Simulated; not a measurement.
# V_C-Sb_C in C (Fd-3m), charge −1

How does the lattice of C (Fd-3m) respond to V_C-Sb_C at charge −1, and which states lie at the filling edge? The model is a cell of 128 host atoms with 1 site emptied and Sb put on another atom's site.

Calculated with an electronic-structure code; plane-wave PAW DFT, PBEsol; relaxation and single points of a defect supercell at fixed charge in a uniform background.

### 1. Starting point

The cell holds 127 atoms: 126 C and 1 Sb. Its edges and angles: a = 10.052 Å, b = 10.052 Å, c = 10.052 Å, α = 60.0°, β = 60.0°, γ = 60.0°. It derives from C (space group Fd-3m). Nearest the centre at fractional (0.406, 0.531, 0.531): Sb54 at 0.77 Å, C53 at 1.94 Å, C55 at 1.94 Å, C85 at 1.94 Å, C84 at 1.94 Å, C78 at 1.94 Å, C61 at 1.94 Å, C56 at 2.63 Å. The cell carries charge −1.

The host's dielectric constants go in as inputs: 5.87 for the electrons alone, 5.87 with the ions, from a response run on this crystal (DFPT, PBEsol) at that run's own cell.

The cell's shortest repeat is 10.1 Å.

### 2. Geometry, PBEsol

Random displacements of about 0.05 Å break the site symmetry at the start, so that the relaxation can reach a distorted minimum if there is one. Forces are taken at one point at (¼, ¼, ¼). The cell holds 1 electron more than the neutral one, with a uniform background that keeps it neutral on the whole.

Contents of qm1.relax/input.yaml:

```yaml
crystal:
  lattice:
    - [0.0, 1.77688093, 1.77688093]
    - [1.77688093, 0.0, 1.77688093]
    - [1.77688093, 1.77688093, 0.0]
  atoms:
    - { symbol: C, position: [0.0, 0.0, 0.0] }
    - { symbol: C, position: [0.25, 0.25, 0.25] }
  supercell: [4, 4, 4]
  defects: [{ vacancy: 84 }, { substitution: { at: 53, symbol: Sb } }]
total_charge: -1
basis:
  ecutwfc: 420
  xc_grid: 2
hamiltonian:
  xc: pbesol
  pseudopotentials: { kind: paw, paw: { folder: soft_1 }, xc_functional: pbe }
kpoints:
  mp_grid: { grid: [1, 1, 1], shift: [0.25, 0.25, 0.25] }
scf:
  occupations: { method: fixed }
  max_iter: 80
output:
  forces: true
  charged_corrections:
    epsilon: 5.87
    static_epsilon: 5.87
    defect_position: [0.40625, 0.53125, 0.53125]
relax:
  f_tol: 0.02
  max_steps: 80
  random_displacement: { amplitude: 0.05, seed: 4445 }
checkpoint:
  write: "../qm1.relax.run"
  compress: false
  write_wavefunctions: true
  write_every: 100000
```

Started as:

```
dft run input.yaml --threads 4 --pin off --max-ram 15073MiB --backend cpu --events-out ev --progress --plain --runs-dir out
```

Numbers of over 12 decimals in the logs are rounded to 6 here.

Output:

```text
[... repeated set-up lines and file paths are left out, and long positions are rounded to six places ...]
Engine: dft, aarch64-unknown-linux-gnu
Pseudopotentials: kind: paw
Pseudopotential: C, paw, valence charge 4, recommended cutoff 420 eV (normal), soft_1/C.paw
Pseudopotential: Sb, paw, valence charge 15, recommended cutoff 420 eV (normal), soft_1/Sb.paw
Functional definition: PBEsol
  exchange = pbesol_x
  correlation = pbesol_c
Crystal: 127 atoms, lattice volume = 718.100 Å³
Basis set: ecut = 420 eV, 14163 PW (Γ), exchange–correlation on 144×144×144 points (8 copies of the dense FFT grid, shifted against one another)
Bands: 387, of which v1, the nominal top of the filled ones, is band 260 counted from 1 (259 counted from 0)
Symmetry: 1 space group operations
k-points: 1
Non-local potential: C, projectors of the file, l = 0: 2, l = 1: 2, l = 2: 1
Non-local potential: Sb, projectors of the file, l = 0: 2, l = 1: 2, l = 2: 2, l = 3: 1
PAW form: soft (Blöchl's): semilocal exchange-correlation on the pseudo side does not see the compensation charge
PAW frozen core: C, regenerated for the run's functional, and the local potential with it (the file was generated under x = pbe(κ = 0.804, μ = 0.219515), c = pbe(β = 0.066725))
PAW frozen core: Sb, regenerated for the run's functional, and the local potential with it (the file was generated under x = pbe(κ = 0.804, μ = 0.219515), c = pbe(β = 0.066725))
PAW one-centre angular grid: C, 110 points (default); XC on 64 Gauss nodes
PAW one-centre angular grid: Sb, 590 points (default); XC on 64 Gauss nodes
Initial density: superposition of atomic densities (chi_scale 0.1, normalization cell, long waves kept (reshape's long-wave potential 0.25 eV rms))
Initial wavefunctions: pseudopotential atomic-orbital guess
Functional: x = pbesol(κ = 0.804, μ = 0.123457), c = pbesol(β = 0.046)
SCF iter   1: F=—  HF=-37474.022026 eV  |F-HF|=—  |Δ(HF+E_count)|=         —  Δρ=1.45e-1  dr2=1.16e2  ethr=3.10e-3  ⟨swp⟩=5.0  Hψ=1308  notcnv=0  defer=124
preconditioner: auto → Resta (q_TF=auto, 2.585 Å⁻¹)  ε∞=4.3  [insulator: Δε(μ)=1.957 eV  Ē_g=17.146 eV  n_scr=180 (ndim 8)  ℏωp=31.3 eV  f_vac=0.000  ε∞_Penn≈4.3]
SCF iter   2: F=—  HF=-37443.062012 eV  |F-HF|=—  |Δ(HF+E_count)|=    3.10e1  Δρ=7.65e-2  dr2=3.11e1  ethr=3.10e-3  ⟨swp⟩=3.0  Hψ=663  notcnv=0  defer=124
SCF iter   3: F=—  HF=-37431.346830 eV  |F-HF|=—  |Δ(HF+E_count)|=    1.17e1  Δρ=9.68e-3  dr2=5.79e-1  ethr=3.10e-3  ⟨swp⟩=3.0  Hψ=660  notcnv=0  defer=119
SCF iter   4: F=—  HF=-37431.329783 eV  |F-HF|=—  |Δ(HF+E_count)|=   1.70e-2  Δρ=3.14e-3  dr2=3.74e-2  ethr=1.11e-4  ⟨swp⟩=4.0  Hψ=536  notcnv=0  defer=125
SCF iter   5: F=—  HF=-37431.352009 eV  |F-HF|=—  |Δ(HF+E_count)|=   2.22e-2  Δρ=7.74e-4  dr2=4.28e-3  ethr=7.20e-6  ⟨swp⟩=4.0  Hψ=784  notcnv=0  defer=125
SCF iter   6: F=—  HF=-37431.351404 eV  |F-HF|=—  |Δ(HF+E_count)|=   6.05e-4  Δρ=1.46e-4  dr2=9.72e-5  ethr=8.23e-7  ⟨swp⟩=3.0  Hψ=473  notcnv=0  defer=125
SCF iter   7: F=-37431.351451 eV  HF=-37431.351451 eV  |F-HF|=4.89e-7  |Δ(HF+E_count)|=   4.79e-5  Δρ=3.66e-5  dr2=5.76e-6  ethr=1.92e-9  ⟨swp⟩=6.0  Hψ=1328  notcnv=0
SCF 1 converged in 7 iterations: F = -37431.351451 eV  dr2 = 5.76e-6
  greatest PAW one-centre occupation: 1.000 electrons in one spin orbital (limit 2), on the Sb atom at site 53 (counted from 0), in its partial waves of l = 2
relax step   1: F+E_penalty+E_count = -37431.35145087 eV  Δ(F+E_penalty+E_count) = +0.000e0 eV  max|allowed force component| = 2.878e1 eV/Å  Δτ_max = 0.0000 Å  (7 SCF iters, dr2 threshold 1.00e-5 eV, accepted)
[... the SCF cycles and remarks between the steps are left out from here to the last step ...]
relax step   2: F+E_penalty+E_count = -37451.40065401 eV  Δ(F+E_penalty+E_count) = -2.005e1 eV  max|allowed force component| = 1.173e1 eV/Å  Δτ_max = 0.1941 Å  (5 SCF iters, dr2 threshold 1.00e-4 eV, accepted)
relax step   3: F+E_penalty+E_count = -37456.35401520 eV  Δ(F+E_penalty+E_count) = -4.953e0 eV  max|allowed force component| = 6.591e0 eV/Å  Δτ_max = 0.1961 Å  (5 SCF iters, dr2 threshold 1.00e-4 eV, accepted)
relax step   4: F+E_penalty+E_count = -37458.44850982 eV  Δ(F+E_penalty+E_count) = -2.094e0 eV  max|allowed force component| = 2.560e0 eV/Å  Δτ_max = 0.1949 Å  (5 SCF iters, dr2 threshold 1.00e-4 eV, accepted)
relax step   5: F+E_penalty+E_count = -37459.07752581 eV  Δ(F+E_penalty+E_count) = -6.290e-1 eV  max|allowed force component| = 7.349e-2 eV/Å  Δτ_max = 0.1992 Å  (5 SCF iters, dr2 threshold 1.00e-4 eV, accepted)
relax step   6: F+E_penalty+E_count = -37459.07535159 eV  Δ(F+E_penalty+E_count) = +2.174e-3 eV  max|allowed force component| = 1.550e-1 eV/Å  Δτ_max = 0.0066 Å  (5 SCF iters, rejected (line search))
SCF iter   1: F=—  HF=-37459.080663 eV  |F-HF|=—  |Δ(HF+E_count)|=         —  Δρ=4.81e-4  dr2=1.31e-3  ethr=1.85e-6  ⟨swp⟩=5.0  Hψ=728  notcnv=0  defer=125
SCF iter   2: F=—  HF=-37459.080321 eV  |F-HF|=—  |Δ(HF+E_count)|=   3.42e-4  Δρ=2.32e-4  dr2=2.38e-4  ethr=2.52e-7  ⟨swp⟩=2.0  Hψ=443  notcnv=0  defer=125
SCF iter   3: F=—  HF=-37459.080215 eV  |F-HF|=—  |Δ(HF+E_count)|=   1.06e-4  Δρ=3.51e-5  dr2=5.17e-6  ethr=4.59e-8  ⟨swp⟩=2.0  Hψ=468  notcnv=0  defer=121
SCF iter   4: F=—  HF=-37459.079537 eV  |F-HF|=—  |Δ(HF+E_count)|=   6.78e-4  Δρ=6.68e-6  dr2=2.03e-7  ethr=9.95e-10  ⟨swp⟩=3.0  Hψ=527  notcnv=0  defer=121
SCF iter   5: F=-37459.079537 eV  HF=-37459.079537 eV  |F-HF|=2.57e-9  |Δ(HF+E_count)|=   1.71e-9  Δρ=1.62e-6  dr2=1.41e-8  ethr=1.92e-11  ⟨swp⟩=4.0  Hψ=960  notcnv=0
SCF 7 converged in 5 iterations: F = -37459.079537 eV  dr2 = 1.41e-8
relax step   7: F+E_penalty+E_count = -37459.07953697 eV  Δ(F+E_penalty+E_count) = -2.011e-3 eV  max|allowed force component| = 7.503e-3 eV/Å  Δτ_max = 0.0023 Å  (5 SCF iters, accepted)
NSCF: frozen V_eff on 1 k-points
the band table was solved once a step of the walk had ended and its energy, with any forces and stress, was formed, with the checks that follow a solve (1788 applications of the Hamiltonian). They found nothing against the state; [...]
SCF converged after 5 iterations
Free energy (F): -37459.079537 eV
Harris-Foulkes:  -37459.079537 eV  (|F-HF|=2.57e-9)
Internal energy: -37459.079537 eV  (E = F + TS)
E sigma→0 (E₀):  -37459.079537 eV
Fermi energy:    15.138406 eV
--- Per-component energies (eV) ---
  E_band       = 2291.849283
  E_kinetic    = 11596.656852
  E_local      = -8166.448488  (includes V_loc(G=0)·N_el)
  E_nonlocal   = 3300.053804
  E_hartree    = 2226.354880
  E_xc         = -6103.642747
  E_vxc        = -7533.026517  (∫ρ·V_xc dr)
  E_paw        = -16586.872951  (= ΣΔE_a)
  E_vpaw       = -1358.098890  (= ΣTr[D̂ρ^β])
  E_aug_tail   = 0.002723  (compensation charges beyond the density's cutoff)
  E_ewald      = -23728.174127
  E_core_change = 2.990516  (= ΣΔE_core)
  E_smearing   = -0.000000  (= −TS)
  E_closure    = -0.000000  (closes the sum)
  E_deformation_potential = -22.098955  (in the stress; not in F)
  Σ components = -37459.079537   (vs F -37459.079537, Δ=0.00e0)
--- Forces (eV/Å), atoms counted from 1 ---
  atom   1  C      0.00221761    -0.00414874    -0.00406595
  atom   2  C      0.00369816     0.00305751    -0.00000228
  [... 50 atoms left out ...]
  atom  53  C      0.00152570    -0.00128349     0.00344945
  atom  54  Sb    -0.00411998    -0.00636632     0.00442112
  atom  55  C     -0.00103688    -0.00124388    -0.00051151
  [... 5 atoms left out ...]
  atom  61  C     -0.00194210     0.00209629    -0.00072139
  [... 16 atoms left out ...]
  atom  78  C      0.00213405    -0.00297736     0.00533528
  [... 5 atoms left out ...]
  atom  84  C     -0.00288484    -0.00087763     0.00200752
  atom  85  C     -0.00663585    -0.00595636     0.00170652
  atom  86  C     -0.00333606     0.00610028     0.00207418
  [... 3 atoms left out ...]
  atom  90  C     -0.00285553     0.00667764     0.00285257
  [... 1 atom left out ...]
  atom  92  C     -0.00121996     0.00144670     0.00354935
  [... 35 atoms left out ...]
  max |Σ_I F_I| component: 5.19e-6 eV/Å
--- Charged-cell corrections in eV (Makov–Payne, q = -1.000 e, ε = 5.870) ---
  F (periodic)     = -37459.079537  (uncorrected; the corrections below are reported, never added to it)
  E_corr1          = +0.395605  (monopole, q²α_M/2εL)
  F Makov-Payne    = -37458.683932  (F + E_corr1; no measured alignment; for a localised charge, not one spread in a band: unchecked)
  no potential alignment in this run, which stands beside a crystal: run the host's input off dft write-host-input, and read the two finished runs by dft place-levels (neither reads a slab, a wire or a sheet, whose cell leaves a vacuum)
--- Band table (eV) ---
  k-point 0: bands = ["-14.2959", "-14.2953", "-14.1327", "-14.1260", [... 379 left out ...] "24.5498", "24.6867", "24.6975", "24.7217"]
--- Relaxed structure (7 steps of the walk, 6 accepted, 0 SCFs on fresh bases) ---
  F+E_penalty+E_count = -37459.07953697 eV   max|allowed force component| = 7.503e-3 eV/Å
  atoms:
    - { symbol: C, position: [-0.000493, 0.000113, 0.000464] }
    - { symbol: C, position: [0.062057, 0.062665, 0.062998] }
    [... 50 atoms left out ...]
    - { symbol: C, position: [0.249389, 0.490270, 0.490637] }
    - { symbol: Sb, position: [0.405790, 0.531385, 0.531780] }
    - { symbol: C, position: [0.250224, 0.490043, 0.769943] }
    [... 5 atoms left out ...]
    - { symbol: C, position: [0.250220, 0.769587, 0.490392] }
    [... 16 atoms left out ...]
    - { symbol: C, position: [0.561378, 0.293198, 0.573112] }
    [... 5 atoms left out ...]
    - { symbol: C, position: [0.561356, 0.572755, 0.293585] }
    - { symbol: C, position: [0.562205, 0.572513, 0.572890] }
    - { symbol: C, position: [0.500426, 0.501839, 0.755739] }
    [... 3 atoms left out ...]
    - { symbol: C, position: [0.500212, 0.755724, 0.242400] }
    [... 1 atom left out ...]
    - { symbol: C, position: [0.500432, 0.755383, 0.502182] }
    [... 35 atoms left out ...]
```

Wall time 88 s (4 threads of Arm Neoverse V2, shared host); peak memory 1.9 GiB; 5.5 min of CPU time.

The steps of the relaxation:

```
step  energy less that of the first step (eV)  largest force component (eV/Å)
   1                                   0.0000                         28.7850
   2                                 -20.0492                         11.7262
   3                                 -25.0026                          6.5907
   4                                 -27.0971                          2.5604
   5                                 -27.7261                          0.0735
   6                                 -27.7239                          0.1550
   7                                 -27.7281                          0.0075
```

Relaxation step 6 was tried and not accepted.

The atoms that moved most (Å, from the sites as typed, ahead of the random displacement, the mean shift of all atoms taken out):

```
atom      dx      dy      dz  length
Sb54  -0.441   0.441   0.441   0.763
 C53  -0.137  -0.075  -0.075   0.173
 C85   0.144   0.068   0.068   0.173
 C78  -0.063   0.064  -0.147   0.172
 C84  -0.063  -0.146   0.063   0.171
 C55   0.070   0.140  -0.071   0.171
 C61   0.070  -0.071   0.139   0.171
 C60   0.022  -0.048   0.049   0.072
```

The largest force component ends at 0.0075 eV/Å, within the tolerance of 0.02 eV/Å. The energy fell by 27.73 eV, counted from the randomly displaced start.

The atoms nearest to the centre after the run:

```
atom  distance (Å)
Sb54         0.005
 C84         2.059
 C78         2.062
 C61         2.067
 C55         2.069
 C53         2.070
 C85         2.070
 C83         2.689
 C52         2.691
 C77         2.691
 C46         2.692
 C90         2.693
 C92         2.694
 C60         2.695
 C86         2.695
 C79         2.696
```

(Part 1 of 2 ends here.)

[Logs are printed without paths, hosts, clocks, repeated set-up lines and the standing remarks that a program may print on its own settings, such as how far it seeks lower states.]

[Hosts, paths, dates, database ids (printed as entryN), source tags and the programs' standing remarks are cut or masked in the printed files.]

[A defect's name tells the site on which it was built; relaxed atoms can leave that site.]

[For some hosts the program warned that the k-mesh of the response run may be too coarse for force constants and the static dielectric constant; such warnings are not shown here.]
